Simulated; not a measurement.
# Angle-resolved view of the (210) face of CsCl-type RuSi (slab Ru8Si9), part 3 of 3

How far below the vacuum do the levels of the (210) face of CsCl-type RuSi (slab Ru8Si9) lie, and where along the normal do they sit?

DFT, PBEsol, plane-wave PAW, default files, scalar-relativistic (the session's first sound run).

So far, work function, upper face (eV): step 2 (relaxation) 4.67; step 3 (bands by layer) 4.64.

**4. With r²SCAN**

This step: DFT, r2SCAN, plane-wave PAW, default files, scalar-relativistic.

The run is repeated with r²SCAN on the same cell, to see how much the levels hang on the functional.

Contents of input.yaml:

```yaml
crystal:
  lattice:
    - [2.91612407, 0.0, 0.0]
    - [0.0, 6.5206516513, 0.0]
    - [0.0, 0.0, 26.4330426421]
  atoms:
    - { symbol: Si, position: [0.5, 0.6974736848, 0.6925140678] }
    - { symbol: Ru, position: [1.0, 0.4235565399, 0.6681013953] }
    - { symbol: Si, position: [0.5, 0.1295720045, 0.6505710083] }
    - { symbol: Ru, position: [1.0, 0.8383747449, 0.624949289] }
    - { symbol: Si, position: [0.5, 0.5244865851, 0.5990730317] }
    - { symbol: Ru, position: [1.0, 0.226084836, 0.574005688] }
    - { symbol: Si, position: [0.5, 0.926084836, 0.549337125] }
    - { symbol: Ru, position: [1.0, 0.626084836, 0.524668563] }
    - { symbol: Si, position: [0.5, 0.326084836, 0.5] }
    - { symbol: Ru, position: [1.0, 0.026084836, 0.475331437] }
    - { symbol: Si, position: [0.5, 0.726084836, 0.450662875] }
    - { symbol: Ru, position: [1.0, 0.426084836, 0.425994312] }
    - { symbol: Si, position: [0.5, 0.1276830869, 0.4009269683] }
    - { symbol: Ru, position: [1.0, 0.8137949271, 0.375050711] }
    - { symbol: Si, position: [0.5, 0.5225976675, 0.3494289917] }
    - { symbol: Ru, position: [1.0, 0.2286131321, 0.3318986047] }
    - { symbol: Si, position: [0.5, 0.9546959872, 0.3074859322] }
kpoints:
  mp_grid: { grid: [12, 6, 1] }
scf:
  occupations: { method: fermi_dirac, width: 0.05 }
  n_extra_bands: 15
hamiltonian:
  xc: r2scan
  pseudopotentials: { kind: paw }
output:
  forces: true
  write_potential: true
  volumetric_format: []
  eigenstates:
    kpoints:
      - [0.5, 0.0, 0.0]
      - [0.45833333, 0.0, 0.0]
      - [0.41666667, 0.0, 0.0]
      - [0.375, 0.0, 0.0]
      - [0.33333333, 0.0, 0.0]
      - [0.29166667, 0.0, 0.0]
      # [... 28 more points ...]
      - [0.5, 0.16666667, 0.0]
      - [0.5, 0.08333333, 0.0]
    e_range: [-8.0, 4.0]
    unfold:
      supercell_matrix: [[1, 0, 0], [0, 1, 0], [0, 0, 1]]
      layers:
        axis: 3
        edges: [0.15616, 0.387988, 0.419496, 0.580504, 0.61201, 0.843838]
```

Command:

```
$ dft run input.yaml --threads 4 --pin off --max-ram 14336MiB --backend cpu --events-out ev --progress --plain --runs-dir out
```

Numbers of over 12 decimals in the logs are rounded to 6 here.

Output:

```text
[...]
Crystal: 17 atoms, lattice volume = 502.625 Å³
Basis set: ecut = 500 eV, 12717 PW (Γ), exchange–correlation on 96×192×800 points (64 copies of the dense FFT grid, shifted against one another)
Bands: 97, of which v1, the nominal top of the filled ones, is band 82 counted from 1 (81 counted from 0)
Symmetry: 4 space group operations
[...]
k-points: 28 of 72
[...]
SCF iter   1: F=—  HF=-52883.022948 eV  |F-HF|=—  |Δ(HF+E_count)|=         —  Δρ=6.91e-3  dr2=1.79e-1  dr2_τ=2.02e-1  ethr=1.77e-3  ⟨swp⟩=10.8  Hψ=15148  notcnv=0  defer=43
[...]
SCF iter  10: F=-52883.157211 eV  HF=-52883.157211 eV  |F-HF|=5.44e-9  |Δ(HF+E_count)|=   2.69e-8  Δρ=1.52e-6  dr2=1.66e-8  dr2_τ=3.15e-9  ethr=6.10e-11  ⟨swp⟩=26.0  Hψ=26748  notcnv=0
SCF 1 converged in 10 iterations: F = -52883.157211 eV  dr2 = 1.66e-8
[...]
WARN: The output density's exchange-correlation potential varies sharply where the density is thin. Do not read a vacuum level from v_tot or v_xc, or from such a field of the output density. On a cell that repeats whose density bears no net charge and no dipole along the vacuum's axis use v_es (v_loc + v_h of the components); under efield.dipole_correction with no amplitude use v_es + v_field, which holds any externa [...]
SCF converged after 10 iterations
Free energy (F): -52883.157211 eV
[...]
Internal energy: -52883.125888 eV  (E = F + TS)
E sigma→0 (E₀):  -52883.141549 eV
Entropy (-TS):   -0.031323 eV (-1.843 meV/atom)
Fermi energy:    5.380204 eV
[...]
--- Forces (eV/Å), atoms counted from 1 ---
  atom   1  Si     0.00000000     0.01008847     0.04972389
  atom   2  Ru     0.00000000    -0.00540006     0.01234771
  atom   3  Si     0.00000000     0.00256560     0.02009228
  atom   4  Ru     0.00000000    -0.00947603    -0.00323845
  atom   5  Si     0.00000000    -0.01766656     0.05262258
  atom   6  Ru     0.00000000    -0.22074457    -0.79034676
  atom   7  Si     0.00000000     0.14408600     0.17663554
  atom   8  Ru     0.00000000     0.17578734     0.42006507
  atom   9  Si     0.00000000     0.00000000     0.00000000
  atom  10  Ru     0.00000000    -0.17578734    -0.42006507
  atom  11  Si     0.00000000    -0.14408600    -0.17663554
  atom  12  Ru     0.00000000     0.22074457     0.79034676
  atom  13  Si     0.00000000     0.01766656    -0.05262258
  atom  14  Ru     0.00000000     0.00947603     0.00323845
  atom  15  Si     0.00000000    -0.00256560    -0.02009228
  atom  16  Ru     0.00000000     0.00540006    -0.01234771
  atom  17  Si     0.00000000    -0.01008847    -0.04972389
  max |Σ_I F_I| component: 6.94e-17 eV/Å
--- Band table (eV; the first three rows and the last of 28) ---
  k-point 0: bands = [... 78 lower, 4.2544, 4.3120, 4.3562, 4.5005, 4.6334, 5.8805, 5.8966, 6.4370, ... 11 higher]
  k-point 1: bands = [... 78 lower, 4.1618, 4.2998, 4.4303, 4.5200, 4.6361, 5.7779, 5.9124, 6.3832, ... 11 higher]
  k-point 2: bands = [... 78 lower, 4.0268, 4.3507, 4.4821, 4.5738, 4.6464, 5.6746, 5.7990, 6.3103, ... 11 higher]
  k-point 27: bands = [... 78 lower, 5.0717, 5.1666, 5.3578, 5.4983, 6.1430, 6.2996, 6.3566, 6.4999, ... 11 higher]
```

Wall time 2.2 min (4 threads of Arm Neoverse V2, shared host); peak memory 3.1 GiB; 8.7 min of CPU time.

This step gave:

- free energy: -52883.1572 eV
- energy at zero smearing: -52883.1415 eV
- smearing term TS: 0.03132 eV
- Fermi energy: 5.380 eV
- work function, upper face: 4.641 eV
- work function, lower face: 4.641 eV

A(k,E), total over k along the path and E. Zero: Fermi level.

Ten even steps from '0' (0.4 eV⁻¹) to '9' (12.0 eV⁻¹), each cell a mean:
```
0001122221111111000011233221122211100
2222323221211110011112122211211221112
1222223321111111111111223322210012111
3333443333211122222223344443222223433
6554433333444433333333221244556666666
4455432122222222222221223323343344444
4322222100011111222211122333332222234
4431101121011111111100222222333333344
6664321112344444444433322123223334566
4456444345666665544455422234333345554
5556766787655555555556665554555665445
2334588877654456777766667766555433332
4445567655677777899987678665443443334
5445544455666666655566655555566655555
4443334555555554332233555445544445544
4433333344555444455544443333444432234
2233345555433344455566554333333333332
3333445543333333333334455422222233233
3344454322111122232233443454322233333
4445532222222211112211113345443333344
1111101011112211100000110112333332211
1010000000000001100000000000133222111
```
Columns: k along the path (Å⁻¹) from 0 to 3.12 (not evenly spaced); rows upwards: E (eV) from -7.7 to 3.49.

Peaks of A(k,E) at the labelled points: for each region the eleven nearest the zero at most, each over 6 % of that point's highest, and the highest may be left out; weight and spread sum the levels within three half widths or 0.3 eV, so near peaks share levels. Peaks of the spectral function, the first 40 of 131 rows:

```tsv
point	weight on	E (eV)	A (1/eV)	weight near the peak	rms spread of levels (eV)
X	total	-3.54	6.288	7	0.315
X	total	-3.26	6.501	8	0.34
X	total	-2.84	5.412	5	0.211
X	total	-1.94	6.298	7	0.268
X	total	-1.6	6.657	8	0.34
X	total	-0.74	9.011	7	0.169
X	total	0.02	5.492	5	0.31
X	total	0.72	6.605	7	0.326
X	total	1.36	8.577	8	0.291
X	total	1.92	4.514	6	0.267
X	total	2.72	3.631	2	0.042
X	top	-3.54	1.631	1.575	0.25
X	top	-3.28	1.684	1.971	0.329
X	top	-2.82	1.252	1.208	0.221
X	top	-1.96	1.262	1.34	0.27
X	top	-1.54	1.388	1.385	0.315
X	top	-0.72	2.962	2.345	0.159
X	top	0.24	1.202	1.378	0.304
X	top	0.68	1.48	1.399	0.309
X	top	1.36	1.903	1.768	0.316
X	top	1.94	1.387	1.636	0.288
X	top	2.72	0.988	0.546	0.042
X	middle	-4.7	1.448	1.512	0.25
X	middle	-4.14	2.616	2.592	0.307
X	middle	-3.54	2.025	2.776	0.368
X	middle	-3.14	2.29	2.311	0.272
X	middle	-1.7	3.043	3.242	0.253
X	middle	-0.84	2.234	1.973	0.278
X	middle	0.02	2.539	2.211	0.251
X	middle	0.4	2.467	3.299	0.341
X	middle	0.78	2.884	3.793	0.358
X	middle	1.28	3.643	3.84	0.27
X	middle	2.7	1.175	0.638	0.041
Γ	total	-4.16	7.987	7	0.284
Γ	total	-3.5	8.598	10	0.336
Γ	total	-2.94	10.34	11	0.328
Γ	total	-1.76	7.66	9	0.337
Γ	total	-1.4	8.731	11	0.323
Γ	total	-1.1	8.362	9	0.255
Γ	total	0.52	4.199	4	0.278
```

From the Fermi level. Planar mean, electrostatic potential against z:

```tsv
z (Å)	planar mean, electrostatic potential (eV)
0.0	4.64
0.5	4.64
1.0	4.64
1.5	4.64
2.0	4.64
2.5	4.64
3.0	4.64
3.5	4.64
4.0	4.64
4.5	4.64
5.0	4.63
5.5	4.62
6.0	4.55
6.5	4.29
7.0	3.31
7.5	-0.0907
8.0	-6.57
8.5	-13.6
9.0	-15.7
9.5	-14.5
10.0	-13.9
10.5	-12.4
11.0	-13.7
11.5	-13.9
12.0	-13.0
12.5	-14.3
13.0	-13.4
13.5	-13.6
14.0	-14.2
14.5	-12.9
15.0	-14.0
15.5	-13.4
16.0	-12.5
16.5	-13.9
17.0	-14.7
17.5	-15.8
18.0	-12.9
18.5	-5.57
19.0	0.623
19.5	3.51
20.0	4.34
20.5	4.57
21.0	4.62
21.5	4.64
22.0	4.64
22.5	4.64
23.0	4.64
23.5	4.64
24.0	4.64
24.5	4.64
25.0	4.64
25.5	4.64
26.0	4.64
```

Levels are drawn here with a half width of 0.2 eV, so heights of A(k,E) don't compare between steps with other widths.

Side by side:

```tsv
quantity	this run	base run	difference
work function, upper face (eV)	4.6405	4.6399	6.0e-4
work function, lower face (eV)	4.6405	4.6399	6.0e-4
```

**5. Constant-energy maps**

This step: DFT, PBEsol, plane-wave PAW, default files, scalar-relativistic.

Analysers record intensity over the zone at fixed energy, so the same weights are taken on a square grid of wave vectors.

Changes to input.yaml since step 4:

```diff
@@ -29,3 +29,3 @@
 hamiltonian:
-  xc: r2scan
+  xc: pbesol
   pseudopotentials: { kind: paw }
@@ -37,12 +37,12 @@
     kpoints:
-      - [0.5, 0.0, 0.0]
-      - [0.45833333, 0.0, 0.0]
-      - [0.41666667, 0.0, 0.0]
-      - [0.375, 0.0, 0.0]
-      - [0.33333333, 0.0, 0.0]
-      - [0.29166667, 0.0, 0.0]
-      # [... 28 more points ...]
-      - [0.5, 0.16666667, 0.0]
-      - [0.5, 0.08333333, 0.0]
-    e_range: [-8.0, 4.0]
+      - [0.3799416, -0.3864927, 0.0]
+      - [0.4574489, -0.3864927, 0.0]
+      - [-0.4650438, -0.3864927, 0.0]
+      - [-0.3875365, -0.3864927, 0.0]
+      - [-0.3100292, -0.3864927, 0.0]
+      - [-0.2325219, -0.3864927, 0.0]
+      # [... 73 more points ...]
+      - [-0.0775073, 0.0, 0.0]
+      - [0.0, 0.0, 0.0]
+    e_range: [-3.0, 1.5]
     unfold:
```

Output:

```text
[...]
Crystal: 17 atoms, lattice volume = 502.625 Å³
Basis set: ecut = 420 eV, 9773 PW (Γ), exchange–correlation on 40×90×360 points (8 copies of the dense FFT grid, shifted against one another)
Bands: 97, of which v1, the nominal top of the filled ones, is band 82 counted from 1 (81 counted from 0)
Symmetry: 4 space group operations
[...]
k-points: 28 of 72
[...]
SCF iter   1: F=—  HF=-52132.222153 eV  |F-HF|=—  |Δ(HF+E_count)|=         —  Δρ=6.25e-3  dr2=1.87e-1  ethr=1.77e-3  ⟨swp⟩=10.9  Hψ=14800  notcnv=0  defer=46
[...]
SCF iter   9: F=-52132.193369 eV  HF=-52132.193369 eV  |F-HF|=5.51e-8  |Δ(HF+E_count)|=   1.93e-7  Δρ=1.94e-6  dr2=2.29e-8  ethr=6.10e-11  ⟨swp⟩=25.5  Hψ=25822  notcnv=0
SCF 1 converged in 9 iterations: F = -52132.193369 eV  dr2 = 2.29e-8
[...]
SCF converged after 9 iterations
Free energy (F): -52132.193369 eV
[...]
Internal energy: -52132.159328 eV  (E = F + TS)
E sigma→0 (E₀):  -52132.176349 eV
Entropy (-TS):   -0.034041 eV (-2.002 meV/atom)
Fermi energy:    5.336985 eV
[...]
--- Forces (eV/Å), atoms counted from 1 ---
  atom   1  Si     0.00000000     0.00840869     0.01796918
  atom   2  Ru     0.00000000     0.00876700    -0.02863969
  atom   3  Si     0.00000000    -0.00005266     0.02868522
  atom   4  Ru     0.00000000     0.00284336    -0.01320567
  atom   5  Si     0.00000000    -0.01534610    -0.00477093
  atom   6  Ru     0.00000000    -0.22742015    -0.73854044
  atom   7  Si     0.00000000     0.14630944     0.16886360
  atom   8  Ru     0.00000000     0.17057918     0.41099094
  atom   9  Si     0.00000000     0.00000000     0.00000000
  atom  10  Ru     0.00000000    -0.17057918    -0.41099094
  atom  11  Si     0.00000000    -0.14630944    -0.16886360
  atom  12  Ru     0.00000000     0.22742015     0.73854044
  atom  13  Si     0.00000000     0.01534610     0.00477093
  atom  14  Ru     0.00000000    -0.00284336     0.01320567
  atom  15  Si     0.00000000     0.00005266    -0.02868522
  atom  16  Ru     0.00000000    -0.00876700     0.02863969
  atom  17  Si     0.00000000    -0.00840869    -0.01796918
  max |Σ_I F_I| component: 2.08e-17 eV/Å
--- Band table (eV; the first three rows and the last of 28) ---
  k-point 0: bands = [... 78 lower, 4.3684, 4.3845, 4.4729, 4.6173, 4.7387, 5.7905, 5.8018, 6.3296, ... 11 higher]
  k-point 1: bands = [... 78 lower, 4.2317, 4.4122, 4.5479, 4.6320, 4.7424, 5.6858, 5.8170, 6.2798, ... 11 higher]
  k-point 2: bands = [... 78 lower, 4.1470, 4.4637, 4.5990, 4.6840, 4.7499, 5.5790, 5.6994, 6.2067, ... 11 higher]
  k-point 27: bands = [... 78 lower, 5.0739, 5.1221, 5.3108, 5.4303, 6.0325, 6.1943, 6.2124, 6.3673, ... 11 higher]
```

The job ended after 2.1 min (4 threads; peak memory 2.6 GiB).

This step gave:

```
free energy               : -52132.1934 eV
energy at zero smearing   : -52132.1763 eV
smearing term TS          : 0.03404 eV
Fermi energy              : 5.337 eV
work function, upper face : 4.640 eV
work function, lower face : 4.640 eV
```

A(k, E = +0.00 eV), top over kx and ky. Zero: Fermi level; centre [0, 0, 0]; axes [1, 0, 0], [0, 1, 0].

Ten even steps from '0' (0.36 eV⁻¹) to '9' (1.90 eV⁻¹):
```
76674301210347667
55553400000435555
34432600000623443
35532500000523553
55553400100435555
97793401210439779
65563400100436556
45542500000524554
44432600000623444
45542500000524554
65563400100436556
97793401210439779
55553400100435555
35532500000523553
34432600000623443
55553400000435555
76674301210347667
```
Columns: kx (Å⁻¹) from -1.34 to 1.34; rows upwards: ky (Å⁻¹) from -1.34 to 1.34.

A(k, E = -0.50 eV), top over kx and ky. Zero: Fermi level; centre [0, 0, 0]; axes [1, 0, 0], [0, 1, 0].

Values in eV⁻¹, 12 rows by 16 columns, each cell a mean:
```
1.18 1.28 1.28 1.12 0.88 1.10 1.19 0.90 0.90 1.19 1.10 0.88 1.12 1.28 1.28 1.18
1.40 2.11 1.99 1.25 0.57 0.73 1.09 0.93 0.93 1.09 0.73 0.57 1.25 1.99 2.11 1.40
1.37 1.81 1.76 1.29 0.74 0.76 1.09 0.93 0.93 1.09 0.76 0.74 1.29 1.76 1.81 1.37
1.18 1.22 1.23 1.15 0.93 1.08 1.19 0.90 0.90 1.19 1.08 0.93 1.15 1.23 1.22 1.18
1.17 1.21 1.22 1.15 0.97 1.11 1.19 0.90 0.90 1.19 1.11 0.97 1.15 1.22 1.21 1.17
1.39 1.93 1.85 1.28 0.66 0.71 1.08 0.93 0.93 1.08 0.71 0.66 1.28 1.85 1.93 1.39
1.39 1.93 1.85 1.28 0.66 0.71 1.08 0.93 0.93 1.08 0.71 0.66 1.28 1.85 1.93 1.39
1.17 1.21 1.22 1.15 0.97 1.11 1.19 0.90 0.90 1.19 1.11 0.97 1.15 1.22 1.21 1.17
1.18 1.22 1.23 1.15 0.93 1.08 1.19 0.90 0.90 1.19 1.08 0.93 1.15 1.23 1.22 1.18
1.37 1.81 1.76 1.29 0.74 0.76 1.09 0.93 0.93 1.09 0.76 0.74 1.29 1.76 1.81 1.37
1.40 2.11 1.99 1.25 0.57 0.73 1.09 0.93 0.93 1.09 0.73 0.57 1.25 1.99 2.11 1.40
1.18 1.28 1.28 1.12 0.88 1.10 1.19 0.90 0.90 1.19 1.10 0.88 1.12 1.28 1.28 1.18
```
Columns: kx (Å⁻¹) from -1.34 to 1.34; rows upwards: ky (Å⁻¹) from -1.34 to 1.34.

Levels are drawn here with a half width of 0.2 eV, so heights of A(k,E) don't compare between steps with other widths.

In the map at +0.00 eV the intensity peaks 0.97 Å⁻¹ from the map's centre (the map runs past the first zone), and 75 % of the points pass 30 % of that peak; the grid step of 0.17 Å⁻¹ is coarse against sharp contours.

**6. Results**

```json
{
 "work function": "4.64 eV",
 "Ru 4d centre of the filled part above −10 eV, from the plotted curve, middle": "-3.53 eV"
}
```

In words: The Fermi level of the (210) face of CsCl-type RuSi (slab Ru8Si9) lies 4.64 eV below the vacuum. Only the strongest levels a point were stored, too few to count surface states. At 21.2 eV the valence spectrum has its highest listed peaks within 10.8 eV at 1.8 eV (Ru 4d), 2.8 eV (Ru 4d) and 4.7 eV (Ru 4d). At 1486.7 eV the valence spectrum has its highest listed peaks within 13 eV at 1.8 eV (Ru 4d), 2.8 eV (Ru 4d), 4.7 eV (Ru 4d), 8.8 eV (Ru 4d) and 9.2 eV (mixed, Ru 4d leading). The shell named is the one with most of the intensity, cross sections included, not always the one with most states there. In the main run, from 1486.7 eV towards hard X-rays the Si 3s share grows by 16 points, as its cross section falls more slowly with photon energy than those of the shells it gains on. With r²SCAN, the work function stays within 0.02 eV. The structure comes from a computed Materials Project entry, not from a measurement. The slab's own atoms span 10.2 Å, so bulk bands appear as a few quantum-well levels, and states of the two faces can mix.

[Logs are printed without paths, hosts, clocks, repeated set-up lines and the standing remarks that a program may print on its own settings, such as how far it seeks lower states.]

[Hosts, paths, dates, database ids (printed as entryN), source tags and the programs' standing remarks are cut or masked in the printed files.]

[Maps of the electrostatic potential energy from the program leave out the sawtooth potential of an applied field or a dipole correction, so their vacuum need not be flat; work functions include it.]
